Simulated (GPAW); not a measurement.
**CaCd2P2 (P-3m1): G0W0 on several meshes in GPAW**

Aim: the GW shift of CaCd2P2 (P-3m1) against the k mesh.

Program: GPAW 26.7.0. Level of theory: LDA and many-body steps on it, plane waves. Results are calculated unless marked as measured.

## 1. Starting point

Symmetry: P-3m1, No. 164, trigonal system. Conventional cell: a = 4.277 Å, b = 4.277 Å, c = 7.031 Å, α = 90.00°, β = 90.00°, γ = 120.00°. Nearest to Ca lie 6 P at 2.99 Å. Nearest to Cd lie 4 P at 2.62 to 2.79 Å. P has 4 Cd at 2.62 to 2.79 Å and 3 Ca at 2.99 Å nearest. Farther neighbours are not listed.

As a file:

```
Ca Cd P
1.0
     4.27700    0.00000    0.00000
    -2.13850    3.70399    0.00000
     0.00000    0.00000    7.03100
Ca Cd P
1 2 2
Direct
  0.00000 0.00000 0.00000
  0.33333 0.66667 0.63690
  0.66667 0.33333 0.36310
  0.33333 0.66667 0.24050
  0.66667 0.33333 0.75950
```

The cell and positions come from the Crystallography Open Database and are kept as given unless a step says otherwise.

## 2. Empty states on the mesh, 3×3×2 mesh, 384 bands

This step: GPAW 26.7.0; DFT, LDA, plane waves, PAW.

The sums over transitions need many empty states on a uniform mesh; this step solves for them.

Input file run.py:

```python
import json
import numpy as np
from gpaw.mpi import world
from gpaw import GPAW

calc = GPAW('gs.gpw').fixed_density(kpts={'size': (3, 3, 2), 'gamma': True},
    parallel={'domain': 1, 'band': 1},
    txt='nscf.txt')
calc.diagonalize_full_hamiltonian(nbands=384)
calc.write('full.gpw', mode='all')
res = {}
kpts = calc.get_ibz_k_points()
res['kpts'] = kpts
res['eigenvalues'] = [calc.get_eigenvalues(kpt=k) for k in range(len(kpts))]
res['n_electrons'] = calc.get_number_of_electrons()

if world.rank == 0:
    with open('result.json', 'w') as f:
        json.dump(res, f, default=lambda x: x.tolist())
```

Command:

```console
> mpirun -n 4 gpaw python run.py
```

Numbers of over 12 decimals in the logs are rounded to 6 here.

What it wrote:

```text
Diagonalizing LCAO Hamiltonian
Converting LCAO to pw mode
convergence criteria:
- Maximum integral of absolute [eigenst]ate change: 4e-08 eV^2 / valence electron
maximum number of iterations: 100

SCF iterations
|iter     |     time |      energy | eigst |  dens |
|iter:   1|  |             | +0.77 |       |
|iter:   2|  |             | -0.01 |       |
|iter:   3|  |             | -0.64 |       |
[...]
|iter:  34|  |             | -6.87 |       |
|iter:  35|  |             | -7.34 |       |
|iter:  36|  |             | -7.83c|       |
SCF steps: 36
  __  _  _
 | _ |_)|_||  |
 |__||  | ||/\| - 26.7.0

Input parameters:
  mode=PW(ecut=450.000000),
  convergence={'density': 1e-06, 'bands': -3},
  gpts=array([21, 21, 35]),
  kpts=MonkhorstPack(size=(3, 3, 2), gamma=True),
  maxiter=100,
  nbands=30,
  occupations=Occupations(name='fermi-dirac', width=0.001, fixmagmom=False),
  parallel={'domain': 1, 'band': 1},
  xc=XC(name='LDA')
Matrix size: 2443x2443
# Writing to full.gpw (mode='all')
  [... matrices ...]

timing:  # [seconds]
  Total: 35.030  # ━━━━━━━━━━━━━━━━━━━━━━━━━━━━━━━━━━━━━━━━━━━━━━━━━━━━━━━━━━
```

Wall time 46 s (4 MPI ranks of Arm Neoverse V1, shared host); peak memory 2.2 GiB; 3.1 min of CPU time.

This step gave:

```yaml
gap: 0.6782 eV
k_of_the_valence_top: 0, 0, 0
k_of_the_conduction_bottom: 0, 0, 0
least_direct_gap: 0.6782 eV
k_points_computed: 6
lowest_point_of_the_top_converged_band_above_the_valence_top: 115.3140 eV
```

On this mesh the gap is 0.678 eV.

## 3. 3×3×2

Now the one-shot GW correction: screening in the RPA, then the self-energy of the levels asked for.

This step: G0W0 on LDA, plane waves, PAW.

Input file run.py:

```python
import json
import numpy as np
from gpaw.mpi import world
from gpaw.response.g0w0 import G0W0

gw = G0W0('full.gpw',
    filename='gw',
    kpts=[0],
    bands=(20, 24),
    ecut=78,
    nbands=174,
    integrate_gamma='WS',
    ppa=True)
gw.calculate()
res = {mode: {k: v for k, v in r.items() if k != 'sigma_eskwn'}
       for mode, r in gw.all_results.items()}

if world.rank == 0:
    with open('result.json', 'w') as f:
        json.dump(res, f, default=lambda x: x.tolist())
```

Command:

```console
> mpirun -n 4 gpaw python run.py
```

What it wrote:

```text
Using integrator: PointIntegrator
FrequencyGridDescriptor(from 0.000+0.000j to 0.000+27.211j eV, 2 points)
Nonperiodic BCs:  [False False False]
Using integrator: PointIntegrator
FrequencyGridDescriptor(from 0.000+0.000j to 0.000+27.211j eV, 2 points)
Nonperiodic BCs:  [False False False]
  ___  _ _ _
 |   || | | |
 | | || | | |
 |__ ||_____|
 |___|

BZ k-points: Symmetries present (total): 12

  [... matrices ...]
18 k-points: 3 x 3 x 2 Monkhorst-Pack grid + [0.000000,0.000000,1/4]
6 k-points in the irreducible part of the Brillouin zone
       k-points in crystal coordinates                weights
   0:     0.00000000    0.00000000    0.00000000          1/18
   1:     0.00000000    0.00000000    0.50000000          1/18
   2:     0.33333333    0.00000000    0.00000000          6/18
   3:     0.33333333    0.00000000    0.50000000          6/18
   4:     0.33333333    0.33333333    0.00000000          2/18
   5:     0.33333333    0.33333333    0.50000000          2/18

Distributing spins, k-points and bands (1 x 1 x 4) over 4 processes
Number of blocks: 1

Quasi particle states:
k-points (IBZ indices): [0]
Band range: (20, 24)
  [... matrices ...]
Computational parameters:
Plane wave cut-off: 78 eV
Number of bands: 174
Coulomb cutoff: None
Broadening: 0.1 eV

fxc modes: GW
Kernel: RPA
Using Godby-Needs plasmon-pole approximation:
  Fitting energy: i*E0, E0 = 1.000 Hartree
Summing all q:

Calculating screened Coulomb potential
No Coulomb truncation
FrequencyGridDescriptor(from 0.000+0.000j to 0.000+27.211j eV, 2 points)
Removing empty qpoint cache files...

Calculating chi0 body with:
    Ground state adapter containing:
    Number of spins: 1
    Number of kpoints: 18
    Number of irreducible kpoints: 6
    Number of completely occupied states: 22
    Number of partially occupied states: 22
    Occupied states memory: 5.181427 M / cpu

    Linear response parametrization:
    q_c: [0.0, 0.0, 0.0]
    Number of frequency points: 2
    Planewave cutoff: 78.0
    Number of bands: 174
    Number of planewaves: 161
    Broadening (eta): 1e-06
    comm.size: 4
    kncomm.size: 4
    blockcomm.size: 1

    Memory estimate of potentially large arrays:
        chi0_wGG: 0.791046 M / cpu
Integrating chi0 body.

Symmetries of q_c:
    Direct symmetries (Uq -> q): 12
    Indirect symmetries (TUq -> q): 0
In total 12 allowed symmetries.

  [... matrices ...]
6 groups of equivalent kpoints. 66.666667% reduction.

Integral kind: response function
Integrating chi0 head and wings.

Symmetries of q_c:
    Direct symmetries (Uq -> q): 12
    Indirect symmetries (TUq -> q): 0
In total 12 allowed symmetries.

  [... matrices ...]
6 groups of equivalent kpoints. 66.666667% reduction.

Integral kind: response function wings

Calculating chi0 body with:
    Ground state adapter containing:
    Number of spins: 1
    Number of kpoints: 18
    Number of irreducible kpoints: 6
    Number of completely occupied states: 22
    Number of partially occupied states: 22
    Occupied states memory: 5.181427 M / cpu

[... the further q-points ...]

Results:
f:      Occupation numbers
eps:     KS-eigenvalues [eV]
vxc:     KS vxc [eV]
exx:     Exact exchange [eV]
sigma:   Self-energies [eV]
dsigma:  Self-energy derivatives
Z:       Renormalization factors
qp:      QP-energies [eV]

k-point 0 (0): (0.000, 0.000, 0.000)                GW
band       f     eps     vxc     exx   sigma  dsigma       Z      qp
                                                                   GW
  20   1.000   5.822 -15.797 -17.378   1.496  -0.286   0.778   5.756
  21   1.000   5.822 -15.797 -17.378   1.496  -0.286   0.778   5.756
  22   0.000   6.500 -13.266  -8.747  -3.840  -0.264   0.791   7.037
  23   0.000   6.798 -14.603 -10.104  -3.679  -0.266   0.790   7.446
```

The job ended after 28 s (4 MPI ranks; peak memory 1.5 GiB; 1.9 min of CPU time).

Numbers from this step:

| Item | Value |
| --- | --- |
| G0W0 gap on the points computed | 1.281 eV |
| least direct G0W0 gap on the computed points | 1.281 eV |
| Z at the valence top | 0.7776 |
| Z at the conduction bottom | 0.7911 |
| starting gap on the mesh | 0.6782 eV |
| k of the valence top | 0, 0, 0 |
| k of the conduction bottom | 0, 0, 0 |

The gap on the mesh goes from 0.68 eV to 1.28 eV, a correction of +0.60 eV.

## 4. Empty states on the mesh, 3×3×1 mesh, 184 bands

This step: DFT, LDA, plane waves, PAW.

Input file run.py:

```python
import json
import numpy as np
from gpaw.mpi import world
from gpaw import GPAW

calc = GPAW('gs.gpw').fixed_density(kpts={'size': (3, 3, 1), 'gamma': True},
    parallel={'domain': 1, 'band': 1},
    txt='nscf.txt')
calc.diagonalize_full_hamiltonian(nbands=184)
calc.write('full.gpw', mode='all')
res = {}
kpts = calc.get_ibz_k_points()
res['kpts'] = kpts
res['eigenvalues'] = [calc.get_eigenvalues(kpt=k) for k in range(len(kpts))]
res['n_electrons'] = calc.get_number_of_electrons()

if world.rank == 0:
    with open('result.json', 'w') as f:
        json.dump(res, f, default=lambda x: x.tolist())
```

Command:

```console
> mpirun -n 3 gpaw python run.py
```

What it wrote:

```text
Diagonalizing LCAO Hamiltonian
Converting LCAO to pw mode
convergence criteria:
- Maximum integral of absolute [eigenst]ate change: 4e-08 eV^2 / valence electron
maximum number of iterations: 100

SCF iterations
|iter     |     time |      energy | eigst |  dens |
|iter:   1|  |             | +0.84 |       |
|iter:   2|  |             | -0.04 |       |
|iter:   3|  |             | -0.58 |       |
[...]
|iter:  34|  |             | -6.57 |       |
|iter:  35|  |             | -7.04 |       |
|iter:  36|  |             | -7.54c|       |
SCF steps: 36
  __  _  _
 | _ |_)|_||  |
 |__||  | ||/\| - 26.7.0

Input parameters:
  mode=PW(ecut=450.000000),
  convergence={'density': 1e-06, 'bands': -3},
  gpts=array([21, 21, 35]),
  kpts=MonkhorstPack(size=(3, 3, 1), gamma=True),
  maxiter=100,
  nbands=30,
  occupations=Occupations(name='fermi-dirac', width=0.001, fixmagmom=False),
  parallel={'domain': 1, 'band': 1},
  xc=XC(name='LDA')
Matrix size: 2443x2443
# Writing to full.gpw (mode='all')
  [... matrices ...]

timing:  # [seconds]
  Total: 15.238  # ━━━━━━━━━━━━━━━━━━━━━━━━━━━━━━━━━━━━━━━━━━━━━━━━━━━━━━━━━━
```

Run time: 23 s. Hardware: 3 MPI ranks; peak memory 1.6 GiB.

Numbers from this step:

- gap: 0.6782 eV
- k of the valence top: 0, 0, 0
- k of the conduction bottom: 0, 0, 0
- least direct gap: 0.6782 eV
- k points computed: 3
- lowest point of the top converged band, above the valence top: 62.7278 eV

On this mesh the gap is 0.678 eV.

## 5. 3×3×1

This step: G0W0 on LDA, plane waves, PAW.

Input file run.py:

```python
import json
import numpy as np
from gpaw.mpi import world
from gpaw.response.g0w0 import G0W0

gw = G0W0('full.gpw',
    filename='gw',
    kpts=[0],
    bands=(20, 24),
    ecut=78,
    nbands=174,
    integrate_gamma='WS',
    ppa=True)
gw.calculate()
res = {mode: {k: v for k, v in r.items() if k != 'sigma_eskwn'}
       for mode, r in gw.all_results.items()}

if world.rank == 0:
    with open('result.json', 'w') as f:
        json.dump(res, f, default=lambda x: x.tolist())
```

Command:

```console
> mpirun -n 4 gpaw python run.py
```

What it wrote:

```text
Using integrator: PointIntegrator
FrequencyGridDescriptor(from 0.000+0.000j to 0.000+27.211j eV, 2 points)
Nonperiodic BCs:  [False False False]
Using integrator: PointIntegrator
FrequencyGridDescriptor(from 0.000+0.000j to 0.000+27.211j eV, 2 points)
Nonperiodic BCs:  [False False False]
  ___  _ _ _
 |   || | | |
 | | || | | |
 |__ ||_____|
 |___|

BZ k-points: Symmetries present (total): 12

  [... matrices ...]
9 k-points: 3 x 3 x 1 Monkhorst-Pack grid
3 k-points in the irreducible part of the Brillouin zone
       k-points in crystal coordinates                weights
   0:     0.00000000    0.00000000    0.00000000          1/9
   1:     0.33333333    0.00000000    0.00000000          6/9
   2:     0.33333333    0.33333333    0.00000000          2/9

Distributing spins, k-points and bands (1 x 1 x 4) over 4 processes
Number of blocks: 1

Quasi particle states:
k-points (IBZ indices): [0]
Band range: (20, 24)
  [... matrices ...]
Computational parameters:
Plane wave cut-off: 78 eV
Number of bands: 174
Coulomb cutoff: None
Broadening: 0.1 eV

fxc modes: GW
Kernel: RPA
Using Godby-Needs plasmon-pole approximation:
  Fitting energy: i*E0, E0 = 1.000 Hartree
Summing all q:

Calculating screened Coulomb potential
No Coulomb truncation
FrequencyGridDescriptor(from 0.000+0.000j to 0.000+27.211j eV, 2 points)
Removing empty qpoint cache files...

Calculating chi0 body with:
    Ground state adapter containing:
    Number of spins: 1
    Number of kpoints: 9
    Number of irreducible kpoints: 3
    Number of completely occupied states: 22
    Number of partially occupied states: 22
    Occupied states memory: 5.181427 M / cpu

    Linear response parametrization:
    q_c: [0.0, 0.0, 0.0]
    Number of frequency points: 2
    Planewave cutoff: 78.0
    Number of bands: 174
    Number of planewaves: 161
    Broadening (eta): 1e-06
    comm.size: 4
    kncomm.size: 4
    blockcomm.size: 1

    Memory estimate of potentially large arrays:
        chi0_wGG: 0.791046 M / cpu
Integrating chi0 body.

Symmetries of q_c:
    Direct symmetries (Uq -> q): 12
    Indirect symmetries (TUq -> q): 0
In total 12 allowed symmetries.

  [... matrices ...]
3 groups of equivalent kpoints. 66.666667% reduction.

Integral kind: response function
Integrating chi0 head and wings.

Symmetries of q_c:
    Direct symmetries (Uq -> q): 12
    Indirect symmetries (TUq -> q): 0
In total 12 allowed symmetries.

  [... matrices ...]
3 groups of equivalent kpoints. 66.666667% reduction.

Integral kind: response function wings

Calculating chi0 body with:
    Ground state adapter containing:
    Number of spins: 1
    Number of kpoints: 9
    Number of irreducible kpoints: 3
    Number of completely occupied states: 22
    Number of partially occupied states: 22
    Occupied states memory: 5.181427 M / cpu

[... the further q-points ...]

Results:
f:      Occupation numbers
eps:     KS-eigenvalues [eV]
vxc:     KS vxc [eV]
exx:     Exact exchange [eV]
sigma:   Self-energies [eV]
dsigma:  Self-energy derivatives
Z:       Renormalization factors
qp:      QP-energies [eV]

k-point 0 (0): (0.000, 0.000, 0.000)                GW
band       f     eps     vxc     exx   sigma  dsigma       Z      qp
                                                                   GW
  20   1.000   5.822 -15.797 -17.418   1.598  -0.294   0.773   5.804
  21   1.000   5.822 -15.797 -17.418   1.598  -0.294   0.773   5.804
  22   0.000   6.500 -13.266  -8.616  -4.016  -0.272   0.786   6.998
  23   0.000   6.798 -14.603 -10.063  -3.757  -0.273   0.786   7.413
```

The job ended after 14 s (4 MPI ranks; peak memory 1.4 GiB).

Numbers from this step:

* G0W0 gap on the points computed: 1.194 eV
* least direct G0W0 gap on the computed points: 1.194 eV
* Z at the valence top: 0.7727
* Z at the conduction bottom: 0.7860
* starting gap on the mesh: 0.6782 eV
* k of the valence top: 0, 0, 0
* k of the conduction bottom: 0, 0, 0

Against G0W0 in GPAW (3×3×2 mesh, 174 bands, screening to 78 eV, Godby-Needs plasmon pole), the gap moves by −0.087 eV.

## 6. The runs together

Times are wall times on 4 MPI ranks of Arm Neoverse V1, shared host, good to a factor of about two.

| run | mesh | bands | screening cutoff (eV) | DFT gap (eV) | gap on the mesh (eV) | direct (eV) | time |
| --- | --- | --- | --- | --- | --- | --- | --- |
| 3×3×2 | 3×3×2 | 174 | 78 | 0.678 | 1.281 | 1.281 | 28 s |
| 3×3×1 | 3×3×1 | 174 | 78 | 0.678 | 1.194 | 1.194 | 14 s |

## 7. Summary of results

```
3×3×2        : 1.281 eV
3×3×1        : 1.194 eV
known limits : not at the basis limit; no spin-orbit coupling; coarse k mesh
```

**Reading.** 3×3×1: −0.087 eV against 3×3×2. Bands and cutoff are finite, so the gap is not at the basis limit. The miss can reach some tenths of an eV and take either sign; the mesh is an error of its own. These stock PAW sets were not made for GW. In the G0W0 runs levels were corrected at 1 k point alone, so a gap called «on the mesh» is the least over those, and an edge elsewhere would be missed. The 3×3×2 mesh is coarse for this cell, which bears on the long-range parts of exchange and screening. Mesh or cutoff lie under what a gap needs, so these runs test behaviour and cost; their gaps are not to be quoted. The many-body steps are scalar-relativistic: spin-orbit coupling is not in them.

[Paths, hosts, dates, memory and timing lines, banners, echoed tables and standing remarks are left out of the program output.]

[Logs are printed without paths, hosts, clocks, repeated set-up lines and the standing remarks that a program may print on its own settings, such as how far it seeks lower states.]

[Runs of the session that timed out or met a known fault of the program may be left out.]

[Hosts, paths, dates, database ids (printed as entryN), source tags and the programs' standing remarks are cut or masked in the printed files.]
